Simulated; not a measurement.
Records of electronic-structure calculations.

```
! title: HgS (Cinnabar): spin-orbit coupling beyond the local functionals
! method: DFT, HSE06 with spin-orbit coupling, plane waves, PAW (and 1 further level or step)
! program: unnamed code
! settings of one run: cutoff 420 eV, 6×6×2 k-mesh, default PAW
! cost: 2 runs, 2 min in all on 1 × NVIDIA H100 80GB HBM3 (shared by 6 runs) with 3 threads of AMD EPYC 7R13 (Zen 3), shared host (the runs of this entry)
! notes: The cell and positions come from the Crystallography Open Database and are kept as given unless a step says otherwise.
! HSE06: 2.27 eV
! HSE06+SOC: 2.27 eV
CELL_PARAMETERS angstrom
4.14500 0.00000 0.00000
-2.07250 3.58968 0.00000
0.00000 0.00000 9.49600
ATOMIC_POSITIONS crystal
Hg 0.71980 0.00000 0.66667
Hg 0.00000 0.71980 0.33333
Hg 0.28020 0.28020 0.00000
S 0.48890 0.00000 0.16667
S 0.00000 0.48890 0.83333
S 0.51110 0.51110 0.50000
```

[Paths, hosts, dates, memory and timing lines, banners, echoed tables and standing remarks are left out of the program output.]

[Logs are printed without paths, hosts, clocks, repeated set-up lines and the standing remarks that a program may print on its own settings, such as how far it seeks lower states.]

[Runs of the session that timed out or met a known fault of the program may be left out.]

[Cells called generated may have been cut or substituted from an entry of the Crystallography Open Database or the Materials Project.]

[Hosts, paths, dates, database ids (printed as entryN), source tags and the programs' standing remarks are cut or masked in the printed files.]
